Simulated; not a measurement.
# Charge state −1 of Ca_Li in LiF (Fm-3m), part 2 of 2

Wanted: the geometry of Ca_Li at charge −1 in LiF (Fm-3m), and the states that it brings. We take a cell of 54 host atoms with 1 Li taken out and 1 Ca put in.

Plane-wave PAW DFT, PBEsol; relaxation and single points of a defect supercell at fixed charge in a uniform background.

So far: Starting point; Geometry, PBEsol.

## Step 3: Levels and charges at this geometry

Level of this step: plane-wave PAW DFT, PBEsol; single point of a charged defect supercell on the structure relaxed with PBEsol; PAW set soft_1.

Defect states can disperse in a cell of this size, so the energy is taken again at a 2×2×2 shifted mesh, on the relaxed structure. This run also reports how far each state near the gap is spread.

The sampling is now a 2×2×2 shifted mesh.

The input, qm1.point/input.yaml:

```yaml
crystal:
  checkpoint: "../qm1.relax.run"
  host: checkpoint
total_charge: -1
basis:
  ecutwfc: 420
  xc_grid: 2
hamiltonian:
  xc: pbesol
  pseudopotentials: { kind: paw, paw: { folder: soft_1 }, xc_functional: pbe }
kpoints:
  mp_grid: { grid: [2, 2, 2], shift: [0.5, 0.5, 0.5] }
scf:
  occupations: { method: fermi_dirac, width: 0.01 }
  max_iter: 80
output:
  forces: true
  eigenvalues: true
  charged_corrections:
    epsilon: 2.09
    static_epsilon: 9.46
    defect_position: [0.666667, 0.666667, 0.333333]
  eigenstates: { localisation: true }
  populations: true
  band_densities: [{ bands: [v1, v1] }, { bands: [c1, c1] }]
  write_density: true
  write_potential: true
  volumetric_format: npy
checkpoint:
  read: "../qm1.relax.run"
  write: "../qm1.point.run"
  compress: false
  write_wavefunctions: false
  write_every: 100000
```

Started as:

```console
$ dft run input.yaml --threads 4 --pin off --max-ram 7536MiB --backend cpu --events-out ev --progress --plain --runs-dir out
```

Numbers of over 12 decimals in the logs are rounded to 6 here.

Output:

```text
[...]
crystal.checkpoint: the structure is that of <dir>, a `relax` run, at its step 20: its result, under pbesol at a charge of -1 e; 54 atoms read, 0 with a starting moment; crystal.structure_sha256 for this input is
[...]
Crystal: 54 atoms, lattice volume = 434.138 Å³
Basis set: ecut = 420 eV, 8441 PW (Γ), exchange–correlation on 120×120×120 points (8 copies of the dense FFT grid, shifted against one another)
Bands: 193, of which v1, the nominal top of the filled ones, is band 139 counted from 1 (138 counted from 0)
Symmetry: 1 space group operations
[...]
k-points: 4 of 8 (time reversal used)
[...]
Stability of the state it starts from, as read at its close in the unpolarized treatment: not read negative (Ritz values of 1 − χ₀K, real part plus size of imaginary part, from 1.1 to 1.2, by its mixing steps under no symmetry)
[...]
iter 1 solved again at ethr=2.55e-5 eV; its pass at ethr=3.10e-3 eV (dr2=7.09e-2 eV) is discarded
[...]
SCF iter   7: F=-28753.426615 eV  HF=-28753.426615 eV  |F-HF|=4.25e-8  |Δ(HF+E_count)|=   1.85e-7  Δρ=5.51e-6  dr2=9.67e-8  ethr=3.60e-11  ⟨swp⟩=18.5  Hψ=5905  notcnv=0
SCF 1 converged in 7 iterations: F = -28753.426615 eV  dr2 = 9.67e-8
[...]
SCF converged after 7 iterations
Free energy (F): -28753.426615 eV
[...]
Internal energy: -28753.426615 eV  (E = F + TS)
E sigma→0 (E₀):  -28753.426615 eV
Fermi energy:    10.587342 eV
[...]
--- Forces (eV/Å), atoms counted from 1 ---
  atom   1  Li    -0.00641542    -0.00635521    -0.01694940
  atom   2  F      0.00589112     0.00575760    -0.00248931
  [... 10 atoms left out ...]
  atom  13  Li     0.02210185    -0.00810752    -0.02851257
  [... 14 atoms left out ...]
  atom  28  F     -0.06625552    -0.06637837    -0.03447278
  [... 3 atoms left out ...]
  atom  32  F      0.00763004    -0.07442691     0.00702958
  [... 1 atom left out ...]
  atom  34  F      0.05746799    -0.09036351     0.09635211
  [... 2 atoms left out ...]
  atom  37  Li    -0.00815845     0.02320092    -0.02959544
  [... 6 atoms left out ...]
  atom  44  F     -0.07431149     0.00822670     0.00710746
  [... 1 atom left out ...]
  atom  46  F     -0.09106483     0.05815243     0.09706808
  [... 2 atoms left out ...]
  atom  49  Li     0.00724026     0.00726731    -0.00409702
  atom  50  F     -0.00544315    -0.00540967     0.07734804
  atom  51  Ca     0.04411018     0.04209136    -0.05444785
  [... 3 atoms left out ...]
  max |Σ_I F_I| component: 3.92e-5 eV/Å
--- Charged-cell corrections in eV (Makov–Payne, q = -1.000 e, ε = 2.090 of the electrons, 9.460 with the ions) ---
[...]
E_corr1          = +1.314032  (monopole, q²α_M/2εL)
  F Makov-Payne    = n/a  (the rows are of the electrons' constant alone; dft place-levels tells what screens the charge)
[...]
--- Band table (eV) ---
[...]
[... further k-points left out ...]
--- Löwdin populations: 54 sites ---
  site symbol       q [e]
     0     Li      2.2245
     1      F      7.7241
  [... 10 atoms left out ...]
    12     Li      2.2443
  [... 14 atoms left out ...]
    27      F      7.7456
  [... 3 atoms left out ...]
    31      F      7.7312
  [... 1 atom left out ...]
    33      F      7.7423
  [... 2 atoms left out ...]
    36     Li      2.2443
  [... 6 atoms left out ...]
    43      F      7.7312
  [... 1 atom left out ...]
    45      F      7.7423
  [... 2 atoms left out ...]
    48     Li      2.2423
    49      F      7.7308
    50     Ca      8.5245
  [... 3 atoms left out ...]
  spilling = 0.007668 (of n_electrons = 278.000000)
--- Band densities, each state counted as filled ---
  window                                       electrons  max residual (eV)  cut levels
  bands: [v1, v1]                               2.000000             2.0e-9           0
  bands: [c1, c1]                               2.000000             7.4e-5           0
```

It took 23 s on 4 threads of Arm Neoverse V2, shared host; peak memory 1.8 GiB.

In the SCF lines HF is the Harris–Foulkes energy and dr2 the Hartree energy of the density residual, in eV; the loop may stop once dr2 is under the threshold and the program's other checks hold. Hψ counts applications of the Hamiltonian.

Under PBEsol at a 2×2×2 shifted mesh the largest force component on this structure is 0.13 eV/Å, so it isn't at rest in these settings.

States next to the filling edge at the first k-point, on the run's own zero (eigenstates.tsv). The participation number counts the atoms that a state is spread over, of 54; bands count from 0.

```
spin  band  energy (eV)  occupation  participation  largest share on  share
both   133        1.577        2.00            9.4               F28   0.22
both   134        1.611        2.00            8.0               F28   0.26
both   135        1.763        2.00            8.2               F34   0.18
both   136        1.854        2.00            6.4               F28   0.31
both   137        1.976        2.00            5.7               F30   0.34
both   138        9.906        2.00           13.8              Ca51   0.15
both   139       11.068        0.00           37.7              Ca51   0.08
both   140       11.520        0.00            7.6              Ca51   0.34
both   141       11.539        0.00            5.2              Ca51   0.41
both   142       11.820        0.00           24.9              Ca51   0.14
both   143       11.915        0.00           25.3              Ca51   0.13
```

Under PBEsol at the first k-point of a 2×2×2 shifted mesh, the highest filled state is spread over 14 of 54 atoms, and the lowest empty one, 1.16 eV above it, is spread over 38 of 54 atoms.

Valence electrons by atom (Löwdin), nearest atoms first, with the excess over far atoms of the same element, which can also hold differences between inequivalent host sites (the log counts sites from 0):

```
atom  distance from the centre (Å)  electrons  excess
Ca51                          0.23      8.525       -
 F50                          2.16      7.731   0.004
 F32                          2.17      7.731   0.004
 F44                          2.17      7.731   0.004
 F34                          2.22      7.742   0.015
 F46                          2.23      7.742   0.015
 F28                          2.25      7.746   0.018
Li37                          2.83      2.244   0.016
```

Smooth density of the highest filled band in the ac plane at fractional y = 0.667, through the centre, with atoms of Li and Ca within 0.45 Å of it.

Values in Å⁻³, 13 rows by 16 columns, each cell a mean:
```
0.00 0.00 0.00 0.00 0.00 0.00 0.00 0.00 0.00 0.00 0.00 0.00 0.00 0.00 0.00 0.00
0.00 0.00 0.00 0.00 0.00 0.00 0.00 0.01 0.00 0.00 0.00 0.00 0.00 0.00 0.00 0.00
0.00 0.00 0.00 0.00 0.00 0.00 0.01 0.02 0.01 0.00 0.00 0.00 0.00 0.00 0.00 0.00
0.00 0.00 0.00 0.00 0.02 0.02 0.03 0.05 0.05 0.02 0.02 0.01 0.00 0.00 0.00 0.00
0.00 0.00 0.00 0.00 0.01 0.02 0.05 0.09 0.10 0.08 0.04 0.02 0.00 0.00 0.00 0.00
0.00 0.00 0.00 0.00 0.01 0.02 0.06 0.10 0.12 0.11 0.07 0.03 0.01 0.00 0.00 0.00
0.00 0.00 0.00 0.00 0.00 0.01 0.02 0.04 0.06 0.07 0.05 0.02 0.01 0.00 0.00 0.00
0.00 0.00 0.00 0.00 0.00 0.00 0.00 0.00 0.01 0.04 0.05 0.03 0.00 0.00 0.00 0.00
0.00 0.00 0.00 0.00 0.00 0.00 0.00 0.00 0.00 0.04 0.07 0.06 0.01 0.00 0.00 0.00
0.00 0.00 0.00 0.00 0.00 0.00 0.00 0.00 0.00 0.00 0.04 0.10 0.04 0.01 0.00 0.00
0.00 0.00 0.00 0.00 0.00 0.00 0.00 0.00 0.00 0.01 0.02 0.04 0.04 0.02 0.01 0.00
0.00 0.00 0.00 0.00 0.00 0.00 0.00 0.00 0.00 0.00 0.01 0.01 0.02 0.02 0.01 0.00
0.00 0.00 0.00 0.00 0.00 0.00 0.00 0.00 0.00 0.00 0.00 0.00 0.01 0.01 0.01 0.00
```
Columns run along a (8.5 Å), rows up along c (8.5 Å). Atoms in or near the plane, at fractional coordinates: Li at (0.00, 0.00), Li at (0.01, 0.33), Li at (0.00, 0.66), Li at (0.33, 0.00), Li at (0.32, 0.33), Li at (0.33, 0.71), Li at (0.67, 0.00), Ca at (0.65, 0.37), Li at (0.67, 0.68).

Smooth density of the lowest empty band in the ac plane at fractional y = 0.667, through the centre, with atoms of Li and Ca within 0.45 Å of it.

Ten steps, logarithmic in the rise over the least value, from '_' (0.001 Å⁻³) to '@' (0.054 Å⁻³), each cell a mean:
```
++--::--------..--....::::--::==++==++******++==
==----==------::....::::::------::--==++++++++++
++++++====--------------::----======++++++++++++
++++++++====------------------====++++++++++++++
++++++++++==--::--======------====++++++++++++++
++++++++++++==++--==========::::====++++++++====
====++++++++++**++==++++++++----======++++==----
**--==++++++++++++++******++++++++==========--==
**==--==++++********####******++==::--======----
::..::====++++**############**++==------------::
--------====++**######%%######**++====----------
----==========++**####%%%%####****++==----------
--==============++**##%%%%%%%%##**++==----------
--========------==++**##%%@@%%%%##**==----::::::
::--======--::::::--==**##%%@@@@@@%%**==--::__..
==::--======..--==__::==++**%%@@@@@@%%++--..__..
==::::======--::==____::--==++%%@@@@%%**==::..__
....::--====----::......::--++##@@@@%%**==--::..
::::----======----::::::::--++**##%%##**++--::::
------==========------::::--==**######**++==--::
--------====----------::::--==++**######**++==--
::------==----::------::::::::==****##****++==::
--::--------....::::----::::..--==**********==--
**==--------::--++::::--::::::**++++********==++
```
Columns run along a (8.5 Å), rows up along c (8.5 Å). Atoms in or near the plane, at fractional coordinates: Li at (0.00, 0.00), Li at (0.01, 0.33), Li at (0.00, 0.66), Li at (0.33, 0.00), Li at (0.32, 0.33), Li at (0.33, 0.71), Li at (0.67, 0.00), Ca at (0.65, 0.37), Li at (0.67, 0.68).

Valence density in the ac plane at fractional y = 0.667, through the centre, with atoms of Li and Ca within 0.45 Å of it. It is the smooth field of the valence electrons, not physical close to the nuclei.

Ten steps, logarithmic in the rise over the least value, from '0' (0.1 e/Å³) to '9' (7.2 e/Å³), each cell a mean:
```
972000168720001797200016
441011014410110254101101
000011100000111000001110
000001100000011000100110
011100110000000001110000
001101575000002431111012
630000698400004885010047
971000378511103897200048
983000024311111587200016
452010000011111122001101
000011000001121100001110
011001000001233210000110
011100000000256531000000
101110110001368874111001
630111575111268997311126
983000699410148998510028
984000389610025788520015
453011035400012466421001
000011100000000123210000
001001100000000001100000
011100000111000000000000
101110131011101200000012
630100477211104762000047
971000499610004996000049
```
Columns run along a (8.5 Å), rows up along c (8.5 Å). Atoms in or near the plane, at fractional coordinates: Li at (0.00, 0.00), Li at (0.01, 0.33), Li at (0.00, 0.66), Li at (0.33, 0.00), Li at (0.32, 0.33), Li at (0.33, 0.71), Li at (0.67, 0.00), Ca at (0.65, 0.37), Li at (0.67, 0.68).

From the caveats of place-levels on the PBEsol run of this state at a 2×2×2 shifted mesh, each cut to its opening words:

- charge −1: it parts from the run at its places by a charge that spreads by about 1.5 Å along one vector (1.2 Å or more is wide), by its potential at epsilon 2.09, taken [...]
- charge −1: its alignment with the host at atomic sites is doubtful: the cell is too small to show whether the defect's potential has decayed: take a larger one

## Step 4: What came out

```yaml
charge: −1
total_moment: none, the run has no spin polarisation
energy_gained_in_the_first_finished_relaxation_of_this_state_as_set_up: 2.67 eV, from the randomly displaced start
largest_displacement_from_the_ideal_sites: 0.56 Å
neighbours_of_ca51: F 2.14, F 2.16, F 2.16, F 2.29, F 2.29, F 2.32 Å
move_of_ca51_off_its_site: 0.23 Å
highest_filled_state_at_the_first_k_point: spread over 14 of 54 atoms
lowest_empty_state_at_the_first_k_point: 1.16 eV above it, spread over 38 of 54 atoms
```

What this shows: At charge −1 the cell relaxes by 2.67 eV from its start (a figure that depends in part on that start) in its first finished relaxation; after the last one (PBEsol) atoms stand up to 0.56 Å from the ideal sites; at the first k-point the highest filled state is spread over 14 of 54 atoms and the lowest empty one lies 1.16 eV above it. place-levels (PBEsol) holds charge −1 at 0 μB, and puts (0/−1) at 9.28 eV above the valence top, with a gap of 9.06 eV. The energy fell by 2.672 eV from the randomly displaced start; against the sites as typed, F28 ends farthest off, by 0.56 Å, once the mean shift is taken out. Against a neutral run at the same places, place-levels reads the difference in charge as wide (1.54 Å where it is widest against the cell, wide from 1.20 Å); the carrier so read can be that of either run. Limits: the images are only 8.5 Å apart; PBEsol makes the gap too small and tends to spread out bound carriers; force components of up to 0.13 eV/Å remain in a run at the final settings.

[Logs are printed without paths, hosts, clocks, repeated set-up lines and the standing remarks that a program may print on its own settings, such as how far it seeks lower states.]

[Hosts, paths, dates, database ids (printed as entryN), source tags and the programs' standing remarks are cut or masked in the printed files.]

[A defect's name tells the site on which it was built; relaxed atoms can leave that site.]

[For some hosts the program warned that the k-mesh of the response run may be too coarse for force constants and the static dielectric constant; such warnings are not shown here.]
